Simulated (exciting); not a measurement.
## Electron–core-hole interaction in the K K spectrum of KLuS2

Wanted: the near-edge spectrum and the bound core excitons at the K K edge of KLuS2.

Program: exciting sodium. Level of theory: X-ray absorption, core-level Bethe-Salpeter equation, exchange and statically screened direct term, Tamm-Dancoff, all-electron LAPW+lo LDA. Results are calculated unless marked as measured.

### 1. Starting point

The structure is trigonal, space group R-3m (No. 166). The conventional cell has a = 3.949 Å, b = 3.949 Å, c = 21.871 Å, α = 90.00°, β = 90.00°, γ = 120.00°. Lu has 6 S at 2.71 Å nearest. K has 6 S at 3.15 Å nearest. Nearest to S lie 3 Lu at 2.71 Å and 3 K at 3.15 Å. Farther neighbours and most contacts between anions are not listed.

Coordinates:

```
Lu K S
1.0
     1.97450    1.13998    7.29033
    -1.97450    1.13998    7.29033
     0.00000   -2.27996    7.29033
Lu K S
1 1 2
Cartesian
  0.0000 0.0000 10.9355
  0.0000 0.0000 0.0000
  0.0000 0.0000 16.7600
  0.0000 0.0000 5.1110
```

Differences between curves are given as r.m.s. difference over r.m.s. height.

### 2. The self-consistent potential

The species files are the program's own, with muffin-tin radii set in the input.

input.xml

```
<input>
  <title>KLuS2</title>
  <structure speciespath="." autormt="false" epslat="1.0e-5">
    <crystal>
      <basevect>3.7312642324 2.1542464090 13.7767333546</basevect>
      <basevect>-3.7312642324 2.1542464090 13.7767333546</basevect>
      <basevect>0.0000000000 -4.3084928179 13.7767333546</basevect>
    </crystal>
    <species speciesfile="Lu.xml" rmt="2.300">
      <atom coord="0.5000000000 0.5000000000 0.5000000000"/>
    </species>
    <species speciesfile="K.xml" rmt="2.464">
      <atom coord="0.0000000000 0.0000000000 0.0000000000"/>
    </species>
    <species speciesfile="S.xml" rmt="2.300">
      <atom coord="0.7663100000 0.7663100000 0.7663100000"/>
      <atom coord="0.2336900000 0.2336900000 0.2336900000"/>
    </species>
  </structure>
  <groundstate do="fromscratch" xctype="LDA_PW" ngridk="3 3 3" rgkmax="7" gmaxvr="14" nempty="8" swidth="0.001" maxscl="100" epsengy="1e-5"/>
</input>
```

Launch:

```console
$ OMP_NUM_THREADS=1 mpirun -n 4 exciting
```

Numbers of over 12 decimals in the logs are rounded to 6 here.

What it wrote:

```text
EXCITING SODIUM started
********************************************************************************
* Ground-state run starting from atomic densities                              *
********************************************************************************
+ Starting initialization                                                      +
[... lattice and species ...]
 Spin treatment                             :    spin-unpolarised
 Number of Bravais lattice symmetries       :      12
[...]
+ Self-consistent loop stopped                                                 +
 STATE.OUT is written
********************************************************************************
* Groundstate module stopped                                                   *
********************************************************************************
 Total time spent (seconds)                 :        34.47
- CAUTION! Warnings have been written in file WARNING.OUT !                    -
| EXCITING SODIUM stopped                                                      =
[key lines of the parts left out:]
Total energy                               :    -15969.17959480
Fermi energy                               :         0.16104077
```

Elapsed: 36 s, on 4 MPI ranks of Arm Neoverse V2, shared host.

The warnings file holds hints only, no warning.

The mesh shows a gap of 2.30 eV. Core levels (Dirac, from the valence top):

| atom | level | energy (eV) |
| --- | --- | --- |
| K | 1s1/2 | -3504.7 |
| K | 2s1/2 | -345.7 |
| K | 2p1/2 | -275.4 |
| K | 2p3/2 | -272.5 |

### 3. A richer basis for the empty states

Each species file gets more local orbitals, built from u and its energy derivative at 0.15 Ha and u at 0.9 Ha.

input.xml is that of step 2.

SPECIES.xml, added lines

```
<lo l="L">  <!-- L = 0, 1, 2, and 3 from Cs on -->
  <wf matchingOrder="0" trialEnergy="0.1500" searchE="false"/>
  <wf matchingOrder="1" trialEnergy="0.1500" searchE="false"/>
  <wf matchingOrder="0" trialEnergy="0.9000" searchE="false"/>
</lo>
```

Launch:

```console
$ OMP_NUM_THREADS=1 mpirun -n 4 exciting
```

What it wrote:

```text
EXCITING SODIUM started
********************************************************************************
* Ground-state run starting from atomic densities                              *
********************************************************************************
+ Starting initialization                                                      +
[... lattice and species ...]
 Spin treatment                             :    spin-unpolarised
 Number of Bravais lattice symmetries       :      12
[...]
+ Self-consistent loop stopped                                                 +
 STATE.OUT is written
********************************************************************************
* Groundstate module stopped                                                   *
********************************************************************************
 Total time spent (seconds)                 :        35.67
- CAUTION! Warnings have been written in file WARNING.OUT !                    -
| EXCITING SODIUM stopped                                                      =
[key lines of the parts left out:]
Total energy                               :    -15969.18042271
Fermi energy                               :         0.16126879
```

Elapsed: 38 s, on 4 MPI ranks.

Against the first ground state the total energy moves by -6 meV an atom and the gap by 0.00 eV.

### 4. Screening, kernels and BSE for K atom 2

The absorber has 6 S at 3.15 Å (distorted octahedral, site symmetry -3m).

Edit input.xml of step 3 so:

```diff
@@ -19,3 +19,20 @@
   </structure>
-  <groundstate do="fromscratch" xctype="LDA_PW" ngridk="3 3 3" rgkmax="7" gmaxvr="14" nempty="8" swidth="0.001" maxscl="100" epsengy="1e-5"/>
+  <groundstate do="skip" xctype="LDA_PW" ngridk="3 3 3" rgkmax="7" gmaxvr="14" nempty="8" swidth="0.001" maxscl="100" epsengy="1e-5"/>
+  <xs xstype="BSE" ngridk="3 3 3" ngridq="3 3 3" vkloff="0.097 0.273 0.493" rgkmax="7" nempty="48" gqmax="3" lmaxapwwf="5" lmaxemat="2" broad="0.01654" tevout="true">
+    <energywindow intv="128.437 130.054" points="439"/>
+    <screening screentype="full" nempty="74"/>
+    <BSE xas="true" xasspecies="2" xasatom="1" xasedge="K" bsetype="singlet" nstlxas="1 44"/>
+    <qpointset>
+      <qpoint>0 0 0</qpoint>
+    </qpointset>
+    <plan>
+      <doonly task="xsgeneigvec"/>
+      <doonly task="writepmatxs"/>
+      <doonly task="scrgeneigvec"/>
+      <doonly task="scrwritepmat"/>
+      <doonly task="screen"/>
+      <doonly task="scrcoulint"/>
+      <doonly task="exccoulint"/>
+    </plan>
+  </xs>
 </input>
```

input.xml for the last start (plan only)

```
  <plan>
    <doonly task="bse"/>
  </plan>
```

Launch:

```console
$ OMP_NUM_THREADS=1 mpirun -n 4 exciting
$ OMP_NUM_THREADS=4 exciting
```

What it wrote:

```text
| EXCITING SODIUM started for task xsgeneigvec ( 301)                          =
One-shot GS runs for BSE calculations
One-shot GS runs for k+qmt/2 grids
Info(xsgeneigvec): Generating eigenvectors for Q-point      1
Info(xsgeneigvec): Generation of eigenvectors finished
| EXCITING SODIUM started for task writepmatxs ( 320)                          =
Info(writepmatxs): Momentum matrix elements finished
| EXCITING SODIUM started for task scrgeneigvec ( 401)                         =
One-shot GS runs for BSE calculations
One-shot GS runs for k+qmt/2 grids
[...]
Info(setup_bse_block): Setting up RR part of hamiltonian
Info(setup_bse_block): Singlet spin state
Info(bse): Diagonalizing RR Hamiltonian (TDA)
Info(bse): Invoking Lapack routine ZHEEVR
      2376 eigen solutions found in the interval:
         i1=       1 i2=    2376
Info(bse): Writing excition energies and oscillator strengths to text file.
Info(makespectrum_dist): Making spectrum using formula for coupling with time reversed AR basis.
Info(makespectrum_dist): Using formalism for vanishing momentum transfer.
Info(writederived): Writing quantities derived from the macroscopic dielectric function.
Info(bselauncher): Spectrum finished for iqmt=  1
Info(bselauncher): All done for BSE type singlet
```

Wall time 14 min (4 MPI ranks).

Wall time by task: xsgeneigvec 9.2 s, writepmatxs 5.8 s, scrgeneigvec 5.1 s, scrwritepmat 3.8 s, screen 2.1 min, scrcoulint 4 min, exccoulint 7.7 min, bse 7.8 s.

The K K spectrum of K atom 2 (energy from the Kohn–Sham onset, core level to the lowest empty state found on the meshes used, 3506.87 eV; the shifted mesh sets it, since it comes nearer the band minimum than the ground-state mesh; Im ε scaled to the maximum of the singlet run; cut below the end of the band set):

```
E (eV)  isotropic  ε ⊥ c  ε ∥ c
  -3.5       0.02   0.03   0.02
  -3.0       0.03   0.03   0.02
  -2.5       0.04   0.04   0.03
  -2.0       0.04   0.05   0.03
  -1.5       0.06   0.07   0.04
  -1.0       0.08   0.10   0.05
  -0.5       0.14   0.18   0.06
   0.0       0.26   0.35   0.09
   0.5       0.46   0.62   0.14
   1.0       0.74   1.00   0.23
   1.5       0.90   1.12   0.45
   2.0       1.00   1.02   0.97
   2.5       0.92   0.87   1.03
   3.0       0.86   0.78   1.03
   3.5       0.70   0.61   0.88
   4.0       0.56   0.43   0.82
   4.5       0.47   0.37   0.68
   5.0       0.48   0.41   0.63
   5.5       0.54   0.48   0.68
   6.0       0.59   0.51   0.75
   6.5       0.61   0.56   0.72
   7.0       0.72   0.60   0.96
   7.5       0.85   0.68   1.19
   8.0       0.88   0.81   1.02
   8.5       0.83   0.92   0.64
   9.0       0.69   0.82   0.42
   9.5       0.50   0.59   0.33
  10.0       0.45   0.54   0.29
  10.5       0.45   0.54   0.27
  11.0       0.39   0.46   0.25
  11.5       0.35   0.39   0.26
  12.0       0.35   0.39   0.28
  12.5       0.37   0.40   0.30
  13.0       0.36   0.40   0.28
  13.5       0.34   0.35   0.31
  14.0       0.39   0.37   0.42
  14.5       0.43   0.40   0.48
  15.0       0.48   0.45   0.52
  15.5       0.44   0.41   0.51
  16.0       0.42   0.34   0.58
  16.5       0.39   0.32   0.54
  17.0       0.33   0.28   0.44
  17.5       0.31   0.25   0.43
  18.0       0.30   0.24   0.43
  18.5       0.31   0.28   0.39
  19.0       0.32   0.32   0.33
  19.5       0.39   0.40   0.36
  20.0       0.45   0.47   0.42
  20.5       0.46   0.51   0.35
  21.0       0.39   0.46   0.27
```

Maxima (height): 2.0 eV (1.00), 7.8 eV (0.89), 10.3 eV (0.46), 12.3 eV (0.37), 14.9 eV (0.48) and 20.3 eV (0.47).

The Hamiltonian has 2376 rows. The lowest groups of eigenvalues and the brightest ones, on the scale above. Core spinors bring spin-forbidden partners, so dark means forbidden by spin or by symmetry, and the shifted mesh splits states that symmetry would keep together:

| energy (eV) | states within 10 meV | relative strength |
| --- | --- | --- |
| -1.279 | 2 | 1.2e-4 |
| -1.256 | 2 | 2.1e-4 |
| -1.158 | 2 | 2.4e-4 |
| -0.448 | 2 | 0.0012 |
| -0.431 | 2 | 3.4e-4 |
| -0.346 | 2 | 0.017 |
| 0.110 | 2 | 0.086 |
| 0.971 | 2 | 0.47 |
| 1.051 | 2 | 1.00 |
| 1.511 | 2 | 0.36 |
| 1.571 | 2 | 0.54 |
| 1.711 | 2 | 0.59 |
| 1.764 | 4 | 0.57 |
| 2.139 | 2 | 0.68 |

### 5. Independent particles

Edit input.xml of step 4 so:

```diff
@@ -23,3 +23,3 @@
     <screening screentype="full" nempty="74"/>
-    <BSE xas="true" xasspecies="2" xasatom="1" xasedge="K" bsetype="singlet" nstlxas="1 44"/>
+    <BSE xas="true" xasspecies="2" xasatom="1" xasedge="K" bsetype="IP" nstlxas="1 44"/>
     <qpointset>
@@ -28,9 +28,3 @@
     <plan>
-      <doonly task="xsgeneigvec"/>
-      <doonly task="writepmatxs"/>
-      <doonly task="scrgeneigvec"/>
-      <doonly task="scrwritepmat"/>
-      <doonly task="screen"/>
-      <doonly task="scrcoulint"/>
-      <doonly task="exccoulint"/>
+      <doonly task="bse"/>
     </plan>
```

Launch:

```console
$ OMP_NUM_THREADS=4 exciting
```

What it wrote:

```text
| EXCITING SODIUM started for task bse ( 445)                                  =
Info(bselauncher): Init time:    1.424435
Info(bselauncher): Setting up and diagonalizing BSE Hamiltonian.
Info(bselauncher): Using momentum transfer vectors from list :   1 to  1
Info(bselauncher): Distributing qmt-points over   1 processes.
Info(bselauncher): BSE type: IP
Info(bselauncher): Momentum transfer list index: iqmt=  1
Info(bselauncher): Momentum transfer: vqmtl=   0.000   0.000   0.000
Info(bse): Inspecting occupations...
Info(setranges_modxs): Number of non-reduced k-points:       27
[...]
highest unoccupied state:  67
  Opening gap with a scissor of:      0.000/H      0.000/eV
Info(select_transitions): Number of participating transitions:    2376
Info(bse): Selecting transitions...
Info(bse):bsegap (eV):  3506.870417
Info(bse): IP requested, nothing much to do
Info(bse): Writing excition energies and oscillator strengths to text file.
Info(makespectrum_dist): Making spectrum using formula for coupling with time reversed AR basis.
Info(makespectrum_dist): Using formalism for vanishing momentum transfer.
Info(writederived): Writing quantities derived from the macroscopic dielectric function.
Info(bselauncher): Spectrum finished for iqmt=  1
Info(bselauncher): All done for BSE type IP
```

It took 3 s on 4 threads.

Maxima (height): 4.3 eV (0.55), 6.3 eV (0.37), 9.6 eV (0.90), 16.1 eV (0.60) and 18.8 eV (0.47). The spectrum differs from the singlet run by 58 % r.m.s. The highest maximum lies at 9.6 eV (0.90), against 2.0 eV (1.00).

### 6. Exchange alone

Edit input.xml of step 5 so:

```diff
@@ -23,3 +23,3 @@
     <screening screentype="full" nempty="74"/>
-    <BSE xas="true" xasspecies="2" xasatom="1" xasedge="K" bsetype="IP" nstlxas="1 44"/>
+    <BSE xas="true" xasspecies="2" xasatom="1" xasedge="K" bsetype="RPA" nstlxas="1 44"/>
     <qpointset>
```

Launch:

```console
$ OMP_NUM_THREADS=4 exciting
```

What it wrote:

```text
| EXCITING SODIUM started for task bse ( 445)                                  =
Info(bselauncher): Init time:    1.412184
Info(bselauncher): Setting up and diagonalizing BSE Hamiltonian.
Info(bselauncher): Using momentum transfer vectors from list :   1 to  1
Info(bselauncher): Distributing qmt-points over   1 processes.
Info(bselauncher): BSE type: RPA
Info(bselauncher): Momentum transfer list index: iqmt=  1
Info(bselauncher): Momentum transfer: vqmtl=   0.000   0.000   0.000
Info(bse): Inspecting occupations...
Info(setranges_modxs): Number of non-reduced k-points:       27
[...]
Info(setup_bse_block): Setting up RR part of hamiltonian
Info(setup_bse_block): Using RPA approximation
Info(bse): Diagonalizing RR Hamiltonian (TDA)
Info(bse): Invoking Lapack routine ZHEEVR
      2376 eigen solutions found in the interval:
         i1=       1 i2=    2376
Info(bse): Writing excition energies and oscillator strengths to text file.
Info(makespectrum_dist): Making spectrum using formula for coupling with time reversed AR basis.
Info(makespectrum_dist): Using formalism for vanishing momentum transfer.
Info(writederived): Writing quantities derived from the macroscopic dielectric function.
Info(bselauncher): Spectrum finished for iqmt=  1
Info(bselauncher): All done for BSE type RPA
```

The job ended after 9 s (4 threads).

Maxima (height): 4.3 eV (0.54), 6.3 eV (0.37), 9.6 eV (0.90), 16.1 eV (0.60) and 18.8 eV (0.47). The spectrum is that of the independent-particle run within 1 %.

### 7. A changed run

In this try the input is made faulty on purpose, to show what that does.

Edit input.xml of step 6 so:

```diff
@@ -22,4 +22,4 @@
     <energywindow intv="128.437 130.054" points="439"/>
-    <screening screentype="full" nempty="74"/>
-    <BSE xas="true" xasspecies="2" xasatom="1" xasedge="K" bsetype="RPA" nstlxas="1 44"/>
+    <screening screentype="full" nempty="8"/>
+    <BSE xas="true" xasspecies="2" xasatom="1" xasedge="K" bsetype="singlet" nstlxas="1 44"/>
     <qpointset>
@@ -28,3 +28,6 @@
     <plan>
-      <doonly task="bse"/>
+      <doonly task="scrgeneigvec"/>
+      <doonly task="scrwritepmat"/>
+      <doonly task="screen"/>
+      <doonly task="scrcoulint"/>
     </plan>
```

input.xml for the last start (plan only)

```
  <plan>
    <doonly task="bse"/>
  </plan>
```

Launch:

```console
$ OMP_NUM_THREADS=1 mpirun -n 4 exciting
$ OMP_NUM_THREADS=4 exciting
```

What it wrote:

```text
| EXCITING SODIUM started for task scrgeneigvec ( 401)                         =
One-shot GS runs for BSE calculations
One-shot GS runs for k+qmt/2 grids
Info(xsgeneigvec): Generating eigenvectors for Q-point      1
Using screening GS parameters.
Info(xsgeneigvec): Generation of eigenvectors finished
| EXCITING SODIUM started for task scrwritepmat ( 420)                         =
Info(writepmatxs): Momentum matrix elements finished
Info(scrwritepmat): Momentum matrix elements for screening finished
| EXCITING SODIUM started for task screen ( 430)                               =
[...]
Info(setup_bse_block): Setting up RR part of hamiltonian
Info(setup_bse_block): Singlet spin state
Info(bse): Diagonalizing RR Hamiltonian (TDA)
Info(bse): Invoking Lapack routine ZHEEVR
      2376 eigen solutions found in the interval:
         i1=       1 i2=    2376
Info(bse): Writing excition energies and oscillator strengths to text file.
Info(makespectrum_dist): Making spectrum using formula for coupling with time reversed AR basis.
Info(makespectrum_dist): Using formalism for vanishing momentum transfer.
Info(writederived): Writing quantities derived from the macroscopic dielectric function.
Info(bselauncher): Spectrum finished for iqmt=  1
Info(bselauncher): All done for BSE type singlet
```

It took 4.9 min on 4 MPI ranks.

The input has a fault: far too few empty states in the screening. Against the singlet run the r.m.s. difference is 29 %. The highest maximum lies at 1.7 eV (1.32), against 2.0 eV (1.00). The first bright state moves from 0.11 to 0.03 eV. Too few states underscreen, so the attraction is too strong.

| E (eV) | first run | this run |
| --- | --- | --- |
| -4.0 | 0.02 | 0.03 |
| -3.0 | 0.03 | 0.04 |
| -2.0 | 0.04 | 0.07 |
| -1.0 | 0.08 | 0.16 |
| 0.0 | 0.26 | 0.62 |
| 1.0 | 0.74 | 1.22 |
| 2.0 | 1.00 | 1.21 |
| 3.0 | 0.86 | 0.79 |
| 4.0 | 0.56 | 0.51 |
| 5.0 | 0.48 | 0.51 |
| 6.0 | 0.59 | 0.62 |
| 7.0 | 0.72 | 0.76 |
| 8.0 | 0.88 | 0.76 |
| 9.0 | 0.69 | 0.50 |
| 10.0 | 0.45 | 0.37 |
| 11.0 | 0.39 | 0.31 |
| 12.0 | 0.35 | 0.31 |
| 13.0 | 0.36 | 0.31 |
| 14.0 | 0.39 | 0.36 |
| 15.0 | 0.48 | 0.41 |
| 16.0 | 0.42 | 0.35 |
| 17.0 | 0.33 | 0.27 |
| 18.0 | 0.30 | 0.26 |
| 19.0 | 0.32 | 0.28 |
| 20.0 | 0.45 | 0.39 |
| 21.0 | 0.39 | 0.30 |

(Continued in part 2 of 2.)

[Banner, clock and machine lines of the logs are left out without a mark of their own.]

[Logs are printed without paths, hosts, clocks, repeated set-up lines and the standing remarks that a program may print on its own settings, such as how far it seeks lower states.]

[Hosts, paths, dates, database ids (printed as entryN), source tags and the programs' standing remarks are cut or masked in the printed files.]
